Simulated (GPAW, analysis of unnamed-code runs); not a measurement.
# A hop of Be in Be2C (Fm-3m), charge 0 (GPAW), part 2 of 3

How high is the barrier when Be changes place in Be2C (Fm-3m)? The case: V_Be hop (2.2 Å), charge 0, in a cell of 48 host atoms with 1 Be taken out.

GPAW 26.7.0; GPAW plane-wave PAW DFT, PBE; nudged elastic band between two relaxed defect structures.

So far: Set-up; Relaxation of the start point, charge 0.

**3. Relaxation of the end point, charge 0**

Level of this step: GPAW plane-wave PAW DFT, PBE; relaxation of all atoms of a defect supercell (GPAW).

The end point is relaxed in the same cell and settings, so that the two energies compare. Atoms more than 3.2 Å from the middle of the hop start where the first relaxation left them, the nearer ones on or close to their ideal places, with small random displacements.

Contents of run.py:

```python
import numpy as np
from ase.io import read, write
from ase.parallel import parprint, world
from gpaw import GPAW, PW
from ase.optimize import BFGS

atoms = read('POSCAR')
calc = GPAW(mode=PW(520),
            xc='PBE',
            kpts={'size': (1, 1, 1), 'gamma': True},
            occupations={'name': 'fermi-dirac', 'width': 0.001},
            nbands=71,
            convergence={'density': 1e-05, 'forces': 0.001},
            maxiter=150,
            symmetry='off',
            txt='gpaw.txt')
atoms.calc = calc
opt = BFGS(atoms, trajectory='relax.traj', logfile='-')
done = opt.run(fmax=0.02, steps=80)
parprint('Converged:', done)
energy = atoms.get_potential_energy()
forces = atoms.get_forces()
parprint(f'Energy: {energy:.6f} eV, largest force {np.linalg.norm(forces, axis=1).max():.4f} eV/A')
calc.write('gs.gpw')
write('final.xyz', atoms)
for s in range(calc.get_number_of_spins()):
    parprint('Levels (eV), spin', s, calc.get_eigenvalues(kpt=0, spin=s)[-16:].round(3))
```

Contents of POSCAR:

```
Be C 
 1.0000000000000000
    -4.3478587242485922    4.3478587242485887    4.3478587242485762
     4.3478587242485851   -4.3478587242486029    4.3478587242485762
     4.3478587242485940    4.3478587242486135   -4.3478587242485762
 Be  C  
  31  16
Direct
  0.0058242698113114  0.0062243300611456  0.2553249476845784
  0.0030844884959089  0.2566900026390351  0.0001874410531509
  0.0014690506737356  0.5001380038413739  0.7506265998865445
  0.0015881973477309  0.7510592970575165  0.5007439015396095
[... 3 atom lines left out ...]
  0.5001970485148624  0.0009036660505102  0.7492893167588633
[... 2 atom lines left out ...]
  0.5015938560271285  0.7505983722400250  0.0009169598668779
[... 5 atom lines left out ...]
  0.0012435138264858  0.2497392978435112  0.5001270689071589
  0.0015022473945976  0.5012279246508202  0.2511482357335698
[... 4 atom lines left out ...]
  0.2508049643687417  0.5011230522514087  0.4997100423431249
[... 2 atom lines left out ...]
  0.5004606357382916  0.5015778090934663  0.7507681669962489
  0.5011922452187630  0.7502217548033489  0.5013026546771856
[... 6 atom lines left out ...]
 -0.0011059082425196  0.4992089501341877  0.4984202837977034
[... 2 atom lines left out ...]
  0.2499050629379495  0.2512962586799221  0.5000101613045118
[... 5 atom lines left out ...]
  0.5012088425366974  0.7510732505703444  0.7515312352317145
[... 3 atom lines left out ...]
  0.7470943125482854  0.7459023842586049  0.4985171840800111
```

On the command line:

```sh
OMP_NUM_THREADS=1 mpirun -n 8 gpaw python run.py > stdout
```

The log of the run:

```text
[shortened: banners, details of potentials and solvers, and blank lines are left out]
Input parameters:
  mode=PW(ecut=520.0),
  convergence={'density': 1e-05, 'forces': 0.001},
  kpts=MonkhorstPack(size=(1, 1, 1), gamma=True),
  maxiter=150,
  nbands=71,
  occupations=Occupations(name='fermi-dirac', width=0.001),
  symmetry=Symmetry(point_group=False, time_reversal=False),
  xc=XC(name='PBE')
Atoms  # Å, Bohr magnetons
|    | symbol |         x |         y |         z |    initial magnetic moments |
|  0 |     Be |  1.111856 |  1.108377 | -1.057731 | ( 0.0000,  0.0000,  0.0000) |
|  1 |     Be |  1.103456 | -1.101826 |  1.128648 | ( 0.0000,  0.0000,  0.0000) |
|  2 |     Be |  5.431761 |  1.095476 | -1.082702 | ( 0.0000,  0.0000,  0.0000) |
|  3 |     Be |  5.435758 | -1.081431 |  1.095241 | ( 0.0000,  0.0000,  0.0000) |
|  4 |     Be | -1.084376 |  1.075117 |  1.093026 | ( 0.0000,  0.0000,  0.0000) |
|  5 |     Be |  3.236167 |  3.232214 | -1.073028 | ( 0.0000,  0.0000,  0.0000) |
|  6 |     Be |  3.236143 | -1.079619 |  3.264899 | ( 0.0000,  0.0000,  0.0000) |
|  7 |     Be |  1.086947 |  5.428661 | -1.079089 | ( 0.0000,  0.0000,  0.0000) |
[...]
Unit cell  # Å
| periodic |         x |         y |         z |  lengths |     angles |
|      yes | -4.347859 |  4.347859 |  4.347859 | 7.530712 | 109.471221 |
|      yes |  4.347859 | -4.347859 |  4.347859 | 7.530712 | 109.471221 |
|      yes |  4.347859 |  4.347859 | -4.347859 | 7.530712 | 109.471221 |
Number of symmetries: 1
|   | kind |            matrix            |
| 0 |  E   |  1, 0, 0,  0, 1, 0,  0, 0, 1 |
BZ-sampling:
  Number of BZ points: 1
  Number of IBZ points: 1
  Monkhorst-Pack size: [1, 1, 1]
  Monkhorst-Pack shift: [0, 0, 0]
K-points  # in reciprocal-cell coordinates
|   |                                coordinates |     weight |
| 0 | (  0.00000000,   0.00000000,   0.00000000) | 1.00000000 |
Plane wave coefficients: 4391
Cutoff: 520.0 eV
Spin-components: 1 (collinear spins)
Bands:           71
Projectors:      173
Spin-degeneracy: 2
Datatype:        float64
Density:
  Valence electrons: 126.0
  Components: 1
  Grid points: [40 40 40]
  Charge: 0.0  # |e|
Potential:
  Grid points: [40 40 40]
species:
  Be:
    valence: 2
    | kind |    occ | energy [eV] | rcut [Å] |
    |   2s |  2.000 |      -5.610 |    0.794 |
    |   2p |  0.000 |      -2.018 |    0.794 |
    |    s |        |      21.602 |    0.794 |
    Using partial waves for Be as LCAO basis
  C:
    valence: 4
    | kind |    occ | energy [eV] | rcut [Å] |
    |   2s |  2.000 |     -13.751 |    0.635 |
    |   2p |  2.000 |      -5.284 |    0.635 |
    |    s |        |      13.461 |    0.635 |
    |    p |        |      21.927 |    0.635 |
    |    d |        |       0.000 |    0.635 |
    Using partial waves for C as LCAO basis
Reference energy: -28785.784030  # eV
eigensolver:
  Converge bands: occupied
  niter=2
density mixing:
  MSR1-Mixer
  Pratt-step length: 0.05
  Old densities: 10
  SVD Regularization: 0.005
  Good broyden scale: 1.0
  Trust region scale: 1.0
  Backstep threshold: 4.0
  History deletion threshold: 6.0
  Fourier metric: weight=20.0, sigma=0.015
occupation numbers:
  Fermi-Dirac:
    width: 0.0010  # eV
poisson solver:
  ecut: 4160.0  # eV
xc functional:
convergence criteria:
maximum number of iterations: 150
SCF iterations
|iter     | |      energy | eigst |  dens |force |
|iter:   1| | -279.088013 | +0.04 |       |      |
|iter:   2| | -276.039124 | -1.80 | -0.69 |      |
|iter:   3| | -265.657202 | -0.59 | -0.74 |      |
|iter:   4| | -265.717244 | -1.99 | -1.35 |      |
|iter:   5| | -265.789823 | -2.26 | -1.74 |      |
|iter:   6| | -265.728613 | -2.73 | -1.89 |      |
|iter:   7| | -265.725280 | -3.81 | -2.37 |      |
|iter:   8| | -265.724724c| -4.63 | -2.55 |      |
|iter:   9| | -265.724607c| -5.28 | -2.82 |      |
|iter:  10| | -265.724593c| -5.47 | -3.00 |      |
|iter:  11| | -265.724515c| -5.99 | -3.12 |      |
|iter:  12| | -265.724513c| -6.93 | -3.60 |      |
|iter:  13| | -265.724511c| -8.03c| -3.84 |      |
|iter:  14| | -265.724511c| -7.73c| -4.52 |      |
|iter:  15| | -265.724511c| -8.13c| -4.47 |      |
|iter:  16| | -265.724511c| -8.98c| -5.24c|      |
|iter:  17| | -265.724511c| -9.52c| -5.52c|-3.67c|
Converged in 17 steps
Energy contributions relative to reference atoms: (reference = -28785.784030)
Energy contributions:
  Kinetic:         222.649414
  Coulomb:        -157.098395
  Zero:             -1.580813
  External:          0.000000
  Xc:             -329.694714
  Entropy:          -0.000005
  Spinorbit:         0.000000
  Free energy:    -265.724514
  Extrapolated:   -265.724511
dipole moment: (-8.896724, -26.265183, -26.616591)  # |e|*Ang
Fermi level: 8.571
Eigenvalues  # (at kpt = [0.000, 0.000, 0.000])
| band index |      eig [eV] | occ [0-2] |
|          0 |        -6.594 |     2.000 |
[...]
Gap: 0.018 eV
Transition (v -> c):
  (s=0, k=0, n=62, [0.00, 0.00, 0.00]) -> (s=0, k=0, n=63, [0.00, 0.00, 0.00])
No difference between direct/indirect transitions
Forces  # eV/Ang
|        x |        y |        z |
| -0.35876 | -0.31497 | -0.18146 |  # Be   0
| -0.09669 |  0.19199 | -0.35633 |  # Be   1
|  0.18570 | -0.44747 |  2.04284 |  # Be   2
|  0.13695 |  1.09355 | -0.17245 |  # Be   3
| -0.89110 | -0.00657 |  0.08914 |  # Be   4
|  0.18123 |  0.17479 |  0.11916 |  # Be   5
| -0.02969 | -0.52316 |  0.39764 |  # Be   6
|  0.18451 |  0.16787 | -1.21551 |  # Be   7
[...]
Atoms  # Å, Bohr magnetons
|    | symbol |         x |         y |         z |    initial magnetic moments |
|  0 |     Be |  1.106731 |  1.103878 | -1.060324 | ( 0.0000,  0.0000,  0.0000) |
|  1 |     Be |  1.102075 | -1.099083 |  1.123557 | ( 0.0000,  0.0000,  0.0000) |
|  2 |     Be |  5.434413 |  1.089084 | -1.053518 | ( 0.0000,  0.0000,  0.0000) |
|  3 |     Be |  5.437715 | -1.065809 |  1.092778 | ( 0.0000,  0.0000,  0.0000) |
|  4 |     Be | -1.097106 |  1.075023 |  1.094300 | ( 0.0000,  0.0000,  0.0000) |
|  5 |     Be |  3.238756 |  3.234711 | -1.071326 | ( 0.0000,  0.0000,  0.0000) |
|  6 |     Be |  3.235719 | -1.087092 |  3.270580 | ( 0.0000,  0.0000,  0.0000) |
|  7 |     Be |  1.089583 |  5.431059 | -1.096453 | ( 0.0000,  0.0000,  0.0000) |
[...]
Unit cell  # Å
| periodic |         x |         y |         z |  lengths |     angles |
|      yes | -4.347859 |  4.347859 |  4.347859 | 7.530712 | 109.471221 |
[...]
Gap: 0.166 eV
[...]
Forces  # eV/Ang
|        x |        y |        z |
[...]
SCF iterations
|iter     | |      energy | eigst |  dens |force |
[...]
Converged in 12 steps
[...]
Energy contributions relative to reference atoms: (reference = -28785.784030)
Energy contributions:
  Kinetic:         224.458574
  Coulomb:        -159.615781
  Zero:             -1.575810
  External:          0.000000
  Xc:             -330.448364
  Entropy:          -0.000000
[...]
Free energy:    -267.181381
  Extrapolated:   -267.181381
[...]
Fermi level: 8.523
[...]
| band index |      eig [eV] | occ [0-2] |
[...]
Gap: 0.197 eV
[...]
Forces  # eV/Ang
|        x |        y |        z |
[...]
SCF iterations
|iter     | |      energy | eigst |  dens |force |
[...]
Converged in 9 steps
[...]
Energy contributions relative to reference atoms: (reference = -28785.784030)
Energy contributions:
  Kinetic:         224.364620
  Coulomb:        -159.549199
  Zero:             -1.575340
  External:          0.000000
  Xc:             -330.428289
  Entropy:          -0.000000
[...]
Free energy:    -267.188209
  Extrapolated:   -267.188209
[...]
Fermi level: 8.523
[...]
| band index |      eig [eV] | occ [0-2] |
[...]
Gap: 0.197 eV
[...]
Forces  # eV/Ang
|        x |        y |        z |
[...]
SCF iterations
|iter     | |      energy | eigst |  dens |force |
[...]
Converged in 10 steps
[...]
Energy contributions relative to reference atoms: (reference = -28785.784030)
Energy contributions:
  Kinetic:         224.218014
  Coulomb:        -159.442932
  Zero:             -1.574298
  External:          0.000000
  Xc:             -330.401907
  Entropy:          -0.000000
[...]
Free energy:    -267.201122
  Extrapolated:   -267.201122
[...]
Fermi level: 8.523
[...]
| band index |      eig [eV] | occ [0-2] |
[...]
Gap: 0.194 eV
[...]
Forces  # eV/Ang
|        x |        y |        z |
[...]
SCF iterations
|iter     | |      energy | eigst |  dens |force |
[...]
Converged in 9 steps
[...]
Energy contributions relative to reference atoms: (reference = -28785.784030)
Energy contributions:
  Kinetic:         224.247609
  Coulomb:        -159.463215
  Zero:             -1.574309
  External:          0.000000
  Xc:             -330.412837
  Entropy:           0.000000
[...]
Free energy:    -267.202752
  Extrapolated:   -267.202752
[...]
Fermi level: 8.523
[...]
| band index |      eig [eV] | occ [0-2] |
[...]
Gap: 0.193 eV
[...]
Forces  # eV/Ang
|        x |        y |        z |
[...]
SCF iterations
|iter     | |      energy | eigst |  dens |force |
[...]
Converged in 9 steps
[...]
Energy contributions relative to reference atoms: (reference = -28785.784030)
Energy contributions:
  Kinetic:         224.295468
  Coulomb:        -159.495782
  Zero:             -1.574427
  External:          0.000000
  Xc:             -330.429379
  Entropy:          -0.000000
[...]
Free energy:    -267.204119
  Extrapolated:   -267.204119
[...]
Fermi level: 8.523
[...]
| band index |      eig [eV] | occ [0-2] |
[...]
Gap: 0.191 eV
[...]
Forces  # eV/Ang
|        x |        y |        z |
[...]
SCF iterations
|iter     | |      energy | eigst |  dens |force |
[...]
Converged in 9 steps
[...]
Energy contributions relative to reference atoms: (reference = -28785.784030)
Energy contributions:
  Kinetic:         224.318845
  Coulomb:        -159.510413
  Zero:             -1.574507
  External:          0.000000
  Xc:             -330.438919
  Entropy:          -0.000000
[...]
Free energy:    -267.204993
  Extrapolated:   -267.204993
[...]
Fermi level: 8.523
[...]
| band index |      eig [eV] | occ [0-2] |
[...]
Gap: 0.191 eV
[...]
Forces  # eV/Ang
|        x |        y |        z |
[...]
SCF iterations
|iter     | |      energy | eigst |  dens |force |
[...]
Converged in 9 steps
[...]
Energy contributions relative to reference atoms: (reference = -28785.784030)
Energy contributions:
  Kinetic:         224.317266
  Coulomb:        -159.506667
  Zero:             -1.574544
  External:          0.000000
  Xc:             -330.441646
  Entropy:          -0.000000
[...]
Free energy:    -267.205591
  Extrapolated:   -267.205591
[...]
Fermi level: 8.523
[...]
| band index |      eig [eV] | occ [0-2] |
[...]
Gap: 0.191 eV
[...]
Forces  # eV/Ang
|        x |        y |        z |
[...]
SCF iterations
|iter     | |      energy | eigst |  dens |force |
[...]
Converged in 8 steps
[...]
Energy contributions relative to reference atoms: (reference = -28785.784030)
Energy contributions:
  Kinetic:         224.302399
  Coulomb:        -159.494526
  Zero:             -1.574544
  External:          0.000000
  Xc:             -330.439126
  Entropy:          -0.000000
[...]
Free energy:    -267.205798
  Extrapolated:   -267.205798
[...]
Fermi level: 8.523
[...]
| band index |      eig [eV] | occ [0-2] |
[...]
Gap: 0.192 eV
[...]
Forces  # eV/Ang
|        x |        y |        z |
[...]
SCF iterations
|iter     | |      energy | eigst |  dens |force |
|iter:   1| | -267.205947c| -5.42 |       |      |
|iter:   2| | -267.205932c| -7.21 | -3.62 |      |
|iter:   3| | -267.205896c| -6.27 | -3.68 |      |
|iter:   4| | -267.205892c| -7.08 | -4.11 |      |
|iter:   5| | -267.205892c| -7.61c| -4.54 |      |
|iter:   6| | -267.205892c| -7.95c| -4.84 |      |
|iter:   7| | -267.205892c| -8.61c| -5.34c|-1.87 |
|iter:   8| | -267.205892c| -9.24c| -5.72c|-3.62c|
Converged in 8 steps
Energy contributions relative to reference atoms: (reference = -28785.784030)
Energy contributions:
  Kinetic:         224.291485
  Coulomb:        -159.485941
  Zero:             -1.574551
  External:          0.000000
  Xc:             -330.436885
  Entropy:          -0.000000
  Spinorbit:         0.000000
  Free energy:    -267.205892
  Extrapolated:   -267.205892
dipole moment: (69.040916, -51.846402, 0.822802)  # |e|*Ang
Fermi level: 8.523
Eigenvalues  # (at kpt = [0.000, 0.000, 0.000])
| band index |      eig [eV] | occ [0-2] |
|          0 |        -6.504 |     2.000 |
[...]
Gap: 0.192 eV
Transition (v -> c):
  (s=0, k=0, n=62, [0.00, 0.00, 0.00]) -> (s=0, k=0, n=63, [0.00, 0.00, 0.00])
No difference between direct/indirect transitions
Forces  # eV/Ang
|        x |        y |        z |
| -0.00169 | -0.00498 | -0.00262 |  # Be   0
| -0.00140 | -0.00021 | -0.00535 |  # Be   1
|  0.00277 |  0.00187 |  0.00127 |  # Be   2
| -0.00005 | -0.00304 |  0.00146 |  # Be   3
|  0.00107 |  0.00275 | -0.00374 |  # Be   4
|  0.00184 |  0.00139 | -0.00067 |  # Be   5
| -0.00208 | -0.00902 |  0.00753 |  # Be   6
| -0.00126 | -0.00040 |  0.00199 |  # Be   7
```

Hardware: 8 MPI ranks of Arm Neoverse V2, shared host.

Step by step:

| step | energy less that of the first step (eV) |
| --- | --- |
| 0 | 0.0000 |
| 1 | -0.5316 |
| 2 | -1.2398 |
| 3 | -1.3164 |
| 4 | -1.4569 |
| 5 | -1.4637 |
| 6 | -1.4766 |
| 7 | -1.4782 |
| 8 | -1.4796 |
| 9 | -1.4805 |
| 10 | -1.4811 |
| 11 | -1.4813 |
| 12 | -1.4814 |

The atoms that moved most (Å):

| atom | dx | dy | dz | length |
| --- | --- | --- | --- | --- |
| Be11 | 0.014 | -0.205 | 0.009 | 0.206 |
| Be23 | 0.202 | -0.009 | 0.005 | 0.202 |
| Be3 | 0.016 | -0.021 | 0.195 | 0.197 |
| Be21 | -0.127 | -0.004 | -0.007 | 0.127 |
| Be8 | 0.012 | -0.003 | -0.123 | 0.124 |
| Be5 | -0.118 | 0.002 | 0.006 | 0.118 |
| Be4 | 0.011 | 0.112 | 0.003 | 0.113 |
| C43 | -0.067 | 0.056 | 0.055 | 0.103 |

Neighbours of Be23 at the end:

| atom | distance (Å) |
| --- | --- |
| C34 | 1.819 |
| C43 | 1.819 |
| C38 | 1.974 |
| C37 | 2.010 |
| Be18 | 2.146 |
| Be27 | 2.146 |
| Be17 | 2.202 |
| Be26 | 2.202 |

This step gave:

```
highest filled level                                                                              : 8.390 eV
lowest empty level                                                                                : 8.582 eV
r.m.s. move of the farther half of the atoms                                                      : 0.02801 Å
largest move from the ideal geometry of this structure, a common shift of the far atoms taken out : 0.2131 Å
```

The relaxation gained 1.481 eV and ended with a largest force component of 0.012 eV/Å. The end lies within 1 meV of the start.

[end of part 2 of 3]

[Logs are printed without paths, hosts, clocks, repeated set-up lines and the standing remarks that a program may print on its own settings, such as how far it seeks lower states.]

[Hosts, paths, dates, database ids (printed as entryN), source tags and the programs' standing remarks are cut or masked in the printed files.]
